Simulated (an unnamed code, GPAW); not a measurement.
## Second-order optical response of SbP (model structure)

How strongly does SbP (model structure) double the frequency of light? The cell was made here by substitution or stacking, whether or not such a phase is known. The cell is first relaxed with the unnamed code.

Method: DFT, LDA, plane-wave PAW (GPAW data sets), scalar-relativistic, independent-particle second-harmonic generation, in GPAW 26.7.0.

### Step 1. The starting structure

The cell holds 2 atoms: 1 Sb and 1 P. Cell: a = 3.895 Å, b = 3.895 Å, c = 26.468 Å, α = 90.0°, β = 90.0°, γ = 60.0°. All As replaced by P in a single layer of SbAs. Vacuum lies along c. The height across the vacuum is the one that the program set for its solve, not the one typed.

### Step 2. Relaxation

The structure was built or cut out here, so it is relaxed before any spectrum is computed.

This step: DFT, LDA, plane-wave PAW, default files, scalar-relativistic, relaxation (unnamed code).

Input file input.yaml:

```yaml
crystal:
  lattice:
    - [3.8952475279, 0.0, 0.0]
    - [1.9476237639, 3.3733833132, 0.0]
    - [0.0, 0.0, 17.39222307]
  atoms:
    - { symbol: Sb, position: [0.6666666667, 0.6666666667, 0.53834886] }
    - { symbol: P, position: [0.0, 0.0, 0.46165114] }
  periodic: [true, true, false]
kpoints:
  mp_grid: { grid: [7, 7, 1] }
scf:
  occupations: { method: fermi_dirac, width: 0.05 }
hamiltonian:
  xc: lda
output:
  forces: true
  stress: true
relax:
  f_tol: 0.02
  max_steps: 50
  cell: {}
```

Command:

```console
$ dft run input.yaml --threads 1 --pin off --max-ram 4096MiB --backend cpu --events-out ev --progress --plain --runs-dir out
```

Numbers of over 12 decimals in the logs are rounded to 6 here.

The log of the run:

```text
[...]
F+E_penalty+E_count = -7061.21878864 eV   max|allowed force component| = 1.477e-3 eV/Å   (the final SCF, on the basis selected at the relaxed cell)
  cell:  # Å, volume = 305.0504 Å³
    - [3.648051, 2.7035555478482426e-11, 0]
    - [1.824025, 3.159305, 0]
    - [0, 0, 26.467888]
  atoms:
    - { symbol: Sb, position: [0.666667, 0.666667, 0.355536] }
    - { symbol: P, position: [2.589854667985386e-19, -5.179709335904291e-19, 0.301570] }
[key lines of the parts left out:]
SCF converged after 6 iterations
Free energy (F): -7061.218789 eV
Fermi energy:    -4.883022 eV
P = ½ c Tr σ = -0.0099 N/m
```

Wall time 16 s (1 thread of Arm Neoverse V2, shared host); peak memory 0.39 GiB.

With the open boundary the program solves in a cell lengthened to 26.5 Å along the normal; volumes below are of that cell.

Relaxation path:

```
step  energy less that of the first step (eV)  largest force component (eV/Å)  volume (Å³)
   1                                   0.0000                          0.1725       347.79
   2                                  -0.1127                          1.1346       315.03
   3                                  -0.1820                          0.1656       307.28
   4                                  -0.1838                          0.0181       304.49
   5                                  -0.1838                          0.0006       305.05
  6*                                  -0.1825                          0.0015       305.05
```

Relaxation steps marked * repeat the geometry before them on a plane-wave basis chosen anew for their cell, so energy and pressure can jump there.

Forces are held to the 6 operations that the run works with; a distortion that breaks them can't arise in this run.

```
cell as run  before  after  change
      a (Å)   3.895  3.648  -6.3 %
      b (Å)   3.895  3.648  -6.3 %
```

The atoms that moved most (Å, along periodic axes as changes of fractional coordinates times the final cell, across vacuum about the mean position):

```
atom     dx     dy      dz  length
 Sb1  0.000  0.000   0.047   0.047
  P2  0.000  0.000  -0.047   0.047
```

Final coordinates:

```xyz
2
Lattice="3.6481 0.0000 0.0000 1.8240 3.1593 0.0000 0.0000 0.0000 26.4679" Properties=species:S:1:pos:R:3
Sb    3.6481    2.1062    9.4103
P     0.0000    0.0000    7.9819
```

The relaxation ends with a largest force component of 0.0015 eV/Å.

### Step 3. Ground state

First the ground state: is it a metal or has it a gap?

This step: DFT, LDA, plane-wave PAW (GPAW data sets), scalar-relativistic, ground state (GPAW 26.7.0).

The cell differs from the one that the last finished run ended in (c 26.468 → 17.392 Å).

Input file gs.py:

```python
from ase import Atoms
from ase.dft.bandgap import bandgap
from gpaw import GPAW, PW, FermiDirac

atoms = Atoms(['Sb', 'P'],
              cell=[[3.648050726748, -0.000000000029, 0.000000000000],
                    [1.824025363399, 3.159304603644, 0.000000000000],
                    [0.000000000000, 0.000000000000, 17.392223070000]],
              scaled_positions=[[0.666666666667, 0.666666666667, 0.541063592300],
                                [0.000000000000, 1.000000000000, 0.458936407700]],
              pbc=[True, True, False])
atoms.calc = GPAW(mode=PW(500), xc='LDA', kpts={'size': (7, 7, 1), 'gamma': True},
                  occupations=FermiDirac(0.05), maxiter=150, txt='gs.txt')
print('energy (eV)', atoms.get_potential_energy())
print('Fermi level (eV)', atoms.calc.get_fermi_level())
print('valence electrons', atoms.calc.get_number_of_electrons())
print('gap (eV)', bandgap(atoms.calc, output=None)[0])
print('direct gap (eV)', bandgap(atoms.calc, direct=True, output=None)[0])
atoms.calc.write('gs.gpw')
```

Command:

```console
$ OMP_NUM_THREADS=1 python gs.py
```

The log of the run:

```text
__  _  _
 | _ |_)|_||  |
 |__||  | ||/\| - 26.7.0

Versions:
  Python: 3.12.14
  ASE:    3.29.0
  Numpy:  2.5.5
  Scipy:  1.18.1
  Libxc:  7.0.0

Input parameters:
  mode=PW(ecut=500.0),
  kpts=MonkhorstPack(size=(7, 7, 1), gamma=True),
  maxiter=150,
  occupations=Occupations(name='fermi-dirac', width=0.05, fixmagmom=False),
  xc=XC(name='LDA')

Diagonalizing LCAO Hamiltonian
Converting LCAO to pw mode

           Sb

[...]
|         11 |         0.803 |     0.000 |
|         12 |         0.803 |     0.000 |

Gap: 1.641 eV
Transition (v -> c):
  (s=0, k=0, n=9, [0.00, 0.00, 0.00]) -> (s=0, k=3, n=10, [0.29, 0.29, 0.00])
Direct/indirect transitions are different
Direct gap: 2.017 eV
Transition at: (s=0, k=3, n=9, [0.29, 0.29, 0.00])
vacuum-level: 2.749  # V

--- standard output ---
energy (eV) -10.560330
Fermi level (eV) -2.144120
valence electrons 20.0
gap (eV) 1.641393
direct gap (eV) 2.016786
[key lines of the parts left out:]
Converged in 11 steps
Free energy:     -10.560330
dipole moment: (-12.293229, -7.097499, 0.058679)  # |e|*Ang
```

This step gave:

* energy: -10.56 eV
* Fermi energy: -2.144 eV
* gap on the k-mesh: 1.641 eV
* direct gap on the mesh: 2.017 eV
* electrons: 20

There is a gap, 1.64 eV on this mesh (points off the mesh can give less).

### Step 4. Momentum matrix elements

Second-order sums need momentum matrix elements between all pairs of bands on a mesh that isn't folded by the point group.

This step: DFT, LDA, plane-wave PAW (GPAW data sets), scalar-relativistic, bands at fixed density, momentum matrix elements (GPAW 26.7.0).

Input file nlo.py:

```python
from ase.dft.bandgap import bandgap
from gpaw import GPAW, FermiDirac
from gpaw.nlopt.matrixel import make_nlodata

calc = GPAW('gs.gpw').fixed_density(kpts={'size': (18, 18, 1), 'gamma': True}, nbands=26, convergence={'bands': 20},
                                    occupations=FermiDirac(0.001), symmetry={'point_group': False, 'time_reversal': True}, txt='nlo.txt')
print('gap (eV)', bandgap(calc, output=None)[0])
print('direct gap (eV)', bandgap(calc, direct=True, output=None)[0])
print('top band over the Fermi level (eV)', min(calc.get_eigenvalues(kpt=k)[19] for k in range(len(calc.get_ibz_k_points()))) - calc.get_fermi_level())
calc.write('nlo.gpw', mode='all')
make_nlodata('nlo.gpw', ni=0, nf=20).write('mml.npz')
```

Command:

```console
$ OMP_NUM_THREADS=1 python nlo.py
```

The log of the run:

```text
Diagonalizing LCAO Hamiltonian
Converting LCAO to pw mode
convergence criteria:
- Maximum integral of absolute [eigenst]ate change: 4e-08 eV^2 / valence electron
maximum number of iterations: 150

SCF iterations
|iter     |      energy | eigst |  dens |
|iter:   1||             | +2.54 |       |
|iter:   2||             | +1.29 |       |
|iter:   3||             | +0.30 |       |
[...]
|iter:  11||             | -6.61 |       |
|iter:  12||             | -7.29 |       |
|iter:  13||             | -7.72c|       |
SCF steps: 13
  __  _  _
 | _ |_)|_||  |
[...]
Versions:
  Python: 3.12.14
  ASE:    3.29.0
  Numpy:  2.5.5
  Scipy:  1.18.1
  Libxc:  7.0.0

Input parameters:
  mode=PW(ecut=500.0),
  convergence={'bands': 20},
  gpts=array([20, 20, 90]),
  kpts=MonkhorstPack(size=(18, 18, 1), gamma=True),
  maxiter=150,
  nbands=26,
  occupations=Occupations(name='fermi-dirac', width=0.001, fixmagmom=False),
  parallel={},
  symmetry=Symmetry(point_group=False),
  xc=XC(name='LDA')

--- standard output ---
gap (eV) 1.560175
direct gap (eV) 2.028923
top band over the Fermi level (eV) 8.387336
Calculating momentum matrix elements for spin channel 0.
```

This step gave:

* direct gap on the mesh: 2.029 eV

### Step 5. Second-harmonic generation

χ(2) couples two photons to one and vanishes in a crystal with a centre of inversion.

This step: DFT, LDA, plane-wave PAW (GPAW data sets), scalar-relativistic, independent-particle second-harmonic generation (GPAW 26.7.0).

Input file shg.py:

```python
import numpy as np
from gpaw.mpi import world
from gpaw.nlopt.basic import NLOData
from gpaw.nlopt.shg import get_shg

nlodata = NLOData.load('mml.npz', comm=world)
w = np.linspace(0.05, 6, 121)
for pol in ['xxy', 'xxz', 'zxx', 'zzz']:
    x = get_shg(nlodata, freqs=w, eta=0.1, pol=pol, eshift=1.0, gauge='lg', out_name=f'shg_{pol}.npy')
    np.savetxt(f'shg_{pol}.txt', np.c_[w, x[1].real * 1e12, x[1].imag * 1e12], fmt='%.5g', header='eV, Re and Im chi(2) in pm/V')
```

Command:

```console
$ OMP_NUM_THREADS=1 python shg.py
```

The log of the run:

```text

--- standard output ---
Calculating SHG spectrum (in 1 cores).
Calculation in the lg gauge for element xxy.

Calculating SHG spectrum (in 1 cores).
Calculation in the lg gauge for element xxz.

Calculating SHG spectrum (in 1 cores).
Calculation in the lg gauge for element zxx.

Calculating SHG spectrum (in 1 cores).
Calculation in the lg gauge for element zzz.
```

This step gave:

- largest chi(2) component at low energy: 38.24 nm pm/V
- largest chi(2) at a resonance: 574.7 nm pm/V

|χ(2)(−2ω;ω,ω)| against pump photon energy; values in nm pm/V:

```
pump photon energy (eV)   xxy   xxz   zxx   zzz
                   0.25  39.2  26.3  21.4  6.98
                   0.50  42.6  27.9  22.8  7.09
                   0.75  49.2  31.0  25.6  7.26
                   1.00  61.7  36.6  30.7  7.43
                   1.25  87.6  47.6  40.5  7.39
                   1.50   151  71.8  61.0  7.82
                   1.75   226  91.0  81.0  14.2
                   2.00   428   138   146  16.8
                   2.25   568   120   206  25.8
                   2.50   364  76.5   145  36.9
                   2.75   219  82.5  85.1  48.7
                   3.00   275  65.5  88.4  65.5
                   3.25   153  46.5   101  86.6
                   3.50   109  35.3   202  98.1
                   3.75   102  46.0   193  47.8
                   4.00  93.7  47.0  98.8  94.9
                   4.25  93.2  50.8   115  58.7
                   4.50  59.9  30.8   139  37.6
                   4.75  42.8  25.9   153  22.7
                   5.00  54.3  37.9   128  24.7
                   5.25  48.9  44.9  79.0  29.5
                   5.50  26.4  24.5  7.21  45.9
                   5.75  24.7  16.1  42.4  42.7
                   6.00  18.2  13.4  19.2  21.9
```

### Step 6. Shift current

Without inversion, absorption moves charge within the cell, which gives a direct current under uniform light.

This step: DFT, LDA, plane-wave PAW (GPAW data sets), scalar-relativistic, independent-particle shift current (GPAW 26.7.0).

Input file shift.py:

```python
import numpy as np
from ase.units import Ha
from gpaw.mpi import world
from gpaw.nlopt.basic import NLOData
from gpaw.nlopt.shift import get_shift

nlodata = NLOData.load('mml.npz', comm=world)
w = np.linspace(0.0, 8, 121)
for pol in ['xxy', 'xxz', 'zxx', 'zzz']:
    x = get_shift(nlodata, freqs=w, eta=0.1, pol=pol, eshift=1.0 / Ha, Etol=0.01, out_name=f'shift_{pol}.npy')
    np.savetxt(f'shift_{pol}.txt', np.c_[w, x[1].real * 1e6], fmt='%.5g', header='eV, sigma in uA/V^2')
```

Command:

```console
$ OMP_NUM_THREADS=1 python shift.py
```

The log of the run:

```text

--- standard output ---
Calculating shift current (in 1 cores).
Calculation for element xxy.

Calculating shift current (in 1 cores).
Calculation for element xxz.

Calculating shift current (in 1 cores).
Calculation for element zxx.

Calculating shift current (in 1 cores).
Calculation for element zzz.
```

Read-outs, printed or worked out from the files:

- largest shift conductivity in size: 61.34 nm uA/V²

Shift-current conductivity against photon energy; values in nm uA/V²:

```
photon energy (eV)      xxy     xxz      zxx       zzz
              0.00        0       0        0         0
              0.25  -0.0325  0.0115  0.00609   0.00237
              0.50  -0.0664  0.0235   0.0124   0.00475
              0.75   -0.103  0.0364   0.0194   0.00715
              1.00   -0.145  0.0508   0.0272   0.00957
              1.25   -0.195  0.0677   0.0366    0.0120
              1.50   -0.256  0.0882   0.0481    0.0144
              1.75   -0.336   0.114   0.0632    0.0166
              2.00   -0.443   0.149   0.0839    0.0184
              2.25   -0.601   0.201    0.115    0.0190
              2.50   -0.854   0.286    0.167    0.0160
              2.75    -1.35   0.472    0.283  -0.00198
              3.00    -3.09    1.35    0.807    -0.150
              3.25    -7.30    2.35     1.69    -0.296
              3.50    -11.2    3.88     2.40    -0.327
              3.75    -25.8    4.75     4.59    -0.228
              4.00    -50.1    12.1     8.17    -0.397
              4.25    -60.5    15.0     7.93    -0.613
              4.50    -45.1    15.7     7.24    -0.683
              4.75    -29.5    8.20     3.81    -0.163
              5.00    -29.1    10.5     3.73    0.0981
              5.25    -11.2    9.89     3.83      1.22
              5.50    -5.66    6.17     2.86      1.67
              5.75    -6.00    8.01     3.31      1.71
              6.00    -9.18    6.86     4.33      2.24
              6.25    -11.2    10.3     4.17      2.64
              6.50    -10.7    7.15     3.65      9.30
              6.75    -9.55    9.61     2.37      13.3
              7.00    -6.70    12.8     3.14      16.6
              7.25    -4.02    11.5     2.09      15.3
              7.50    -3.59    6.84     2.22      9.39
              7.75   -0.614    7.19    0.971      7.76
              8.00    -1.23    5.58     1.33      7.70
```

### Step 7. Scissors in SHG of 2 eV

A scissors shift moves all empty bands up rigidly, as a cheap stand-in for the quasiparticle correction.

This step: DFT, LDA, plane-wave PAW (GPAW data sets), scalar-relativistic, independent-particle second-harmonic generation (GPAW 26.7.0).

Input file shg.py:

```python
import numpy as np
from gpaw.mpi import world
from gpaw.nlopt.basic import NLOData
from gpaw.nlopt.shg import get_shg

nlodata = NLOData.load('mml.npz', comm=world)
w = np.linspace(0.05, 6, 121)
for pol in ['xxy', 'xxz']:
    x = get_shg(nlodata, freqs=w, eta=0.1, pol=pol, eshift=2.0, gauge='lg', out_name=f'shg_{pol}.npy')
    np.savetxt(f'shg_{pol}.txt', np.c_[w, x[1].real * 1e12, x[1].imag * 1e12], fmt='%.5g', header='eV, Re and Im chi(2) in pm/V')
```

Command:

```console
$ OMP_NUM_THREADS=1 python shg.py
```

The log of the run:

```text

--- standard output ---
Calculating SHG spectrum (in 1 cores).
Calculation in the lg gauge for element xxy.

Calculating SHG spectrum (in 1 cores).
Calculation in the lg gauge for element xxz.
```

Read-outs, printed or worked out from the files:

* largest chi(2) component at low energy: 22.63 nm pm/V
* largest chi(2) at a resonance: 429.4 nm pm/V

|χ(2)(−2ω;ω,ω)| against pump photon energy; values in nm pm/V:

```
pump photon energy (eV)   xxy   xxz
                   0.25  23.0  16.7
                   0.50  24.2  17.3
                   0.75  26.4  18.5
                   1.00  30.0  20.3
                   1.25  36.0  23.2
                   1.50  46.4  28.1
                   1.75  67.0  37.1
                   2.00   116  56.3
                   2.25   175  72.5
                   2.50   328   110
                   2.75   426  95.6
                   3.00   258  60.6
                   3.25   133  59.4
                   3.50   177  47.9
                   3.75   132  38.7
                   4.00  87.9  39.0
                   4.25  65.6  47.0
                   4.50  35.7  57.4
                   4.75  28.4  43.1
                   5.00  27.9  43.7
                   5.25  69.1  17.9
                   5.50  49.5  11.9
                   5.75  68.0  20.2
                   6.00  59.4  31.5
```

The low-energy χ(2) xxy goes from 38.2 to 22.6 nm pm/V.

### Step 8. Outcome

```
largest chi(2) component at low energy (second-harmonic generation, xxy, scissors 1 eV) : 38.2 nm pm/V
largest shift conductivity in size (shift current, scissors 1 eV)                       : 61.3 nm uA/V²
largest chi(2) component at low energy (scissors in SHG of 2 eV, xxy)                   : 22.6 nm pm/V
```

χ(2) at low energy, read on the largest component that both runs hold, moves in “scissors in SHG of 2 eV” (-41 %). The largest component at low energy is 38.2 nm pm/V with a scissors shift of 1 eV; the highest resonance of the components run reaches 575 nm pm/V on the program's fine grid, a height that hangs on mesh and broadening. Heights and fine structure depend on the k-mesh and the broadening typed. These are independent-particle sums without local fields or excitons; the scissors shift is typed, and χ(2) falls as the gap grows. The scripts print values over the cell's volume; the tables give them times the cell height, 1.74 nm. Spin-orbit coupling is left out although heavy atoms are present.

[Machine, clock and banner lines and Python warnings are left out of the logs.]

[Logs are printed without paths, hosts, clocks, repeated set-up lines and the standing remarks that a program may print on its own settings, such as how far it seeks lower states.]

[Hosts, paths, dates, database ids (printed as entryN), source tags and the programs' standing remarks are cut or masked in the printed files.]
